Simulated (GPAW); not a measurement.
# Angle-resolved view of bilayer T-TiS2, part 2 of 2

How far below the vacuum do the levels of bilayer T-TiS2 lie, and where along the normal do they sit?

GPAW 26.7.0; DFT, PBE, PAW datasets of GPAW, plane waves, scalar-relativistic.

So far. Step 2 (The crystal that the slab is cut from): The DOS rests on a finite mesh, so a small value at the Fermi level is uncertain.

## Step 4: Bands by layer (continued)

From the Fermi level. The planar mean, electrostatic potential by z:

| z (Å) | planar mean, electrostatic potential (eV) |
| --- | --- |
| 0.0 | 5.77 |
| 0.5 | 5.77 |
| 1.0 | 5.77 |
| 1.5 | 5.77 |
| 2.0 | 5.77 |
| 2.5 | 5.77 |
| 3.0 | 5.77 |
| 3.5 | 5.77 |
| 4.0 | 5.76 |
| 4.5 | 5.75 |
| 5.0 | 5.71 |
| 5.5 | 5.48 |
| 6.0 | 4.37 |
| 6.5 | -0.828 |
| 7.0 | -14.6 |
| 7.5 | -8.34 |
| 8.0 | -7.05 |
| 8.5 | -14.5 |
| 9.0 | -7.84 |
| 9.5 | -7.40 |
| 10.0 | -15.4 |
| 10.5 | -1.88 |
| 11.0 | 4.10 |
| 11.5 | 5.38 |
| 12.0 | 5.42 |
| 12.5 | 4.32 |
| 13.0 | -1.03 |
| 13.5 | -14.7 |
| 14.0 | -8.15 |
| 14.5 | -7.14 |
| 15.0 | -14.4 |
| 15.5 | -7.72 |
| 16.0 | -7.52 |
| 16.5 | -15.4 |
| 17.0 | -1.71 |
| 17.5 | 4.15 |
| 18.0 | 5.44 |
| 18.5 | 5.70 |
| 19.0 | 5.75 |
| 19.5 | 5.76 |
| 20.0 | 5.77 |
| 20.5 | 5.77 |
| 21.0 | 5.77 |
| 21.5 | 5.77 |
| 22.0 | 5.77 |
| 22.5 | 5.77 |
| 23.0 | 5.77 |

The DOS has structure finer than the step of the table below, so its rows give means over 0.5 eV, whole bins alone (the curve runs from -14.8 to 2.5 eV). Peaks (eV: height): -12.00: 13.7, -4.10: 12.2, -2.70: 15.0, -1.80: 7.65, -1.40: 6.52, 0.70: 6.30, 1.50: 13.7.

The DOS by E, zero at the Fermi level; means over each step:

E (eV), DOS (states/eV/cell) and a bar:
```
    -14.5        0.0 
    -14.0        0.0 
    -13.5        0.8 ##
    -13.0        1.5 ####
    -12.5        3.4 ##########
    -12.0        9.9 ############################
    -11.5        0.4 #
    -11.0        0.0 
    -10.5        0.0 
    -10.0        0.0 
     -9.5        0.0 
     -9.0        0.0 
     -8.5        0.0 
     -8.0        0.0 
     -7.5        0.0 
     -7.0        0.0 
     -6.5        0.0 
     -6.0        0.0 
     -5.5        0.1 
     -5.0        1.8 #####
     -4.5        4.0 ###########
     -4.0        8.0 #######################
     -3.5        3.3 #########
     -3.0        8.2 #######################
     -2.5        8.2 #######################
     -2.0        4.8 ##############
     -1.5        5.4 ###############
     -1.0        3.2 #########
     -0.5        0.8 ##
      0.0        1.2 ###
      0.5        4.7 #############
      1.0        4.1 ############
      1.5       10.6 ##############################
      2.0        3.6 ##########
```

Electrostatic potential energy averaged over the atom's compensation charge by atom:

| atom | electrostatic potential energy averaged over the atom's compensation charge (eV) |
| --- | --- |
| S1 | -187 |
| Ti2 | -81 |
| S3 | -187 |
| S4 | -187 |
| Ti5 | -81 |
| S6 | -187 |

States with weight above 0.08 nearest the zero at K of the zone, within the window kept, -5.2 to 2.8 eV (levels that the program groups as degenerate share a row):

| E (eV) | weight, total | weight, top | weight, middle |
| --- | --- | --- | --- |
| -4.07 | 1.00 | 0.28 | 0.32 |
| -4.02 | 1.00 | 0.30 | 0.28 |
| -2.72 | 1.00 | 0.28 | 0.34 |
| -2.63 | 1.00 | 0.26 | 0.36 |
| -2.46 | 2.00 | 0.63 | 0.64 |
| -2.40 | 2.00 | 0.72 | 0.47 |
| 1.13 | 1.00 | 0.43 | 0.04 |
| 1.13 | 1.00 | 0.43 | 0.04 |
| 1.55 | 2.00 | 0.82 | 0.26 |
| 1.61 | 2.00 | 0.84 | 0.22 |

States with weight above 0.08 nearest the zero at Γ of the zone, within the window kept, -5.2 to 2.8 eV (levels that the program groups as degenerate share a row):

| E (eV) | weight, total | weight, top | weight, middle |
| --- | --- | --- | --- |
| -4.47 | 1.00 | 0.37 | 0.23 |
| -2.75 | 2.00 | 0.72 | 0.34 |
| -2.74 | 2.00 | 0.72 | 0.34 |
| -1.73 | 1.00 | 0.31 | 0.28 |
| -1.17 | 1.00 | 0.32 | 0.26 |
| 0.00 | 2.00 | 0.55 | 0.67 |
| 0.01 | 2.00 | 0.55 | 0.67 |
| 0.44 | 4.00 | 1.74 | 0.20 |
| 0.97 | 1.00 | 0.35 | 0.17 |
| 1.17 | 1.00 | 0.32 | 0.22 |

States with weight above 0.08 nearest the zero at M of the zone, within the window kept, -5.2 to 2.8 eV (levels that the program groups as degenerate share a row):

| E (eV) | weight, total | weight, top | weight, middle |
| --- | --- | --- | --- |
| -2.71 | 1.00 | 0.33 | 0.22 |
| -2.08 | 1.00 | 0.33 | 0.28 |
| -1.84 | 1.00 | 0.31 | 0.31 |
| -1.41 | 1.00 | 0.29 | 0.30 |
| -1.38 | 1.00 | 0.29 | 0.30 |
| 0.00 | 1.00 | 0.38 | 0.16 |
| 0.07 | 1.00 | 0.35 | 0.20 |
| 1.48 | 2.00 | 0.96 | 0.02 |
| 1.86 | 1.00 | 0.45 | 0.04 |
| 1.87 | 1.00 | 0.45 | 0.04 |

The largest force component on a free atom is 0.035 eV/Å, a little over the usual target of 0.03 eV/Å.

## Step 5: Other settings

This step: DFT, PBE, PAW datasets of GPAW, plane waves, scalar-relativistic; changed: PW cutoff = 350 (GPAW 26.7.0).

Other settings are tried.

File run.py:

```python
import json
import numpy as np
from ase import Atoms
from ase.parallel import paropen
from gpaw import GPAW, PW, FermiDirac, Mixer, MixerDif, setup_paths

atoms = Atoms(['S', 'Ti', 'S', 'S', 'Ti', 'S'],
              cell=[[3.405645, -0.0, 0.0], [-1.702823, 2.949376, 0.0], [0.0, 0.0, 23.5425]],
              scaled_positions=[[0.333334, 0.666671, 0.698569], [-3e-06, -5e-06, 0.637881], [0.66667, 0.333335, 0.577161], [0.33333, 0.666665, 0.422839], [3e-06, 5e-06, 0.362119], [0.666666, 0.333329, 0.301431]],
              pbc=(True, True, True))
params = dict(mode=PW(350),
              xc='PBE',
              kpts={'size': (12, 12, 1), 'gamma': True},
              occupations=FermiDirac(0.02),
              nbands=-9,
              maxiter=200,
              txt='gs.txt',
              mixer=Mixer(0.05, 8, 80))
atoms.calc = calc = GPAW(**params)
atoms.get_potential_energy()
ef = calc.get_fermi_level()
nk, ns = len(calc.get_ibz_k_points()), calc.get_number_of_spins()
out = dict(free=atoms.get_potential_energy(force_consistent=True), ef=ef, nel=calc.get_number_of_electrons(), cell=atoms.cell[:], frac=atoms.get_scaled_positions(wrap=False),
           eig=[[calc.get_eigenvalues(k, s) for k in range(nk)] for s in range(ns)], forces=atoms.get_forces(apply_constraint=False))
out['v'] = calc.get_electrostatic_potential().mean(axis=(0, 1))
dos = calc.dos(shift_fermi_level=False)
e = ef + np.arange(-30, 12, 0.05)
out['e'], out['dos'] = e - ef, dos.raw_dos(e, width=0.12)
with paropen('out.json', 'w') as f:
    json.dump(out, f, default=lambda a: a.tolist())
```

The run is started by

```
$ OMP_NUM_THREADS=1 mpirun -n 4 gpaw python run.py > run.log
```

The job ended after 44 s (4 MPI ranks of Intel Xeon 6975P-C (Granite Rapids), shared host).

The run finished with changed settings (PW cutoff = 350); it serves as a test.

The two runs compared:

| quantity | this run | sound run | difference |
| --- | --- | --- | --- |
| free energy (eV) | -37.157 | -37.385 | 0.228 |
| Fermi energy (eV) | -0.10829 | -0.11009 | 0.00180 |
| work function, upper face (eV) | 5.7662 | 5.7663 | -1.0e-4 |
| work function, lower face (eV) | 5.7662 | 5.7663 | -1.0e-4 |
| DOS at the Fermi level (states/eV/cell) | 1.176 | 1.183 | -0.00700 |

The two runs differ clearly in the free energy: -37.2 eV against -37.4 eV.

## Step 6: Summary of results

| Property | Result |
| --- | --- |
| work function | 5.77 eV |

The Fermi level of bilayer T-TiS2 lies 5.77 eV below the vacuum. The run has no spin polarisation and ends without a clear gap; magnetic or distorted states weren't searched for. The k-mesh is coarse for a metal, so the DOS at the Fermi level and fine peaks carry mesh artefacts. Small or evenly spaced maxima in the DOS and spectra can be ripples of the k-mesh.

[Logs are printed without paths, hosts, clocks, repeated set-up lines and the standing remarks that a program may print on its own settings, such as how far it seeks lower states.]

[Hosts, paths, dates, database ids (printed as entryN), source tags and the programs' standing remarks are cut or masked in the printed files.]

[Maps of the electrostatic potential energy from the unnamed code leave out the sawtooth potential of an applied field or a dipole correction, so their vacuum need not be flat; work functions include it.]
